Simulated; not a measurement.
Two G0W0 runs on CdBr2 (layers cut from the bulk crystal).

The cell holds 6 atoms: 4 Br and 2 Cd. Its edges and angles: a = 3.917 Å, b = 3.917 Å, c = 41.600 Å, α = 90.0°, β = 90.0°, γ = 120.0°. It derives from CdBr2. Regions: layer 1, 3 atoms (2 Br and 1 Cd); layer 2, 3 atoms (2 Br and 1 Cd). Vacuum lies along c.

```xyz
6
Lattice="3.9169 0.0000 0.0000 -1.9585 3.3922 0.0000 0.0000 0.0000 41.6000" Properties=species:S:1:pos:R:3
Br    0.0000    0.0000   16.1915
Cd    0.0000    2.2614   17.7647
Br    1.9585    1.1307   19.3287
Br    0.0000    0.0000   22.2711
Cd    1.9585    1.1307   23.8354
Br    0.0000    2.2614   25.4085
```

The structure was relaxed with PBEsol-D3(BJ). The runs that relaxed it are not among those shown. PAW set soft_2, made with PBE.

The first (start PBEsol, 6×6×1 mesh, 657 empty bands, screening to 65 eV; 4 threads of Arm Neoverse V2, shared host) gave, on its mesh: starting gap 3.07 eV, G0W0 gap 4.98 eV, mean of 1 + 4πα/V (set by the cell height) 1.74, 17 min.

The second changes empty bands from 657 to 271 and screening cutoff (eV) from 65.0 to 36. What does it give?

It gave: starting gap 3.07 eV, G0W0 gap 5.00 eV, mean of 1 + 4πα/V (set by the cell height) 1.75, 2.9 min. The G0W0 gap moves by +0.02 eV, +0.0001 eV from the start and +0.02 eV from the correction. Σc changes by +0.21 eV at the valence top and +0.23 eV at the conduction bottom, and Σx − Vxc between them by +0.0001 eV.

Limits: not at the basis limit; coarse mesh for a sheet; no spin-orbit coupling.

[Paths, hosts, dates, memory and timing lines, banners, echoed tables and standing remarks are left out of the program output.]

[Logs are printed without paths, hosts, clocks, repeated set-up lines and the standing remarks that a program may print on its own settings, such as how far it seeks lower states.]

[Runs of the session that timed out or met a known fault of the program may be left out.]

[Cells called generated may have been cut or substituted from an entry of the Crystallography Open Database or the Materials Project.]

[Hosts, paths, dates, database ids (printed as entryN), source tags and the programs' standing remarks are cut or masked in the printed files.]
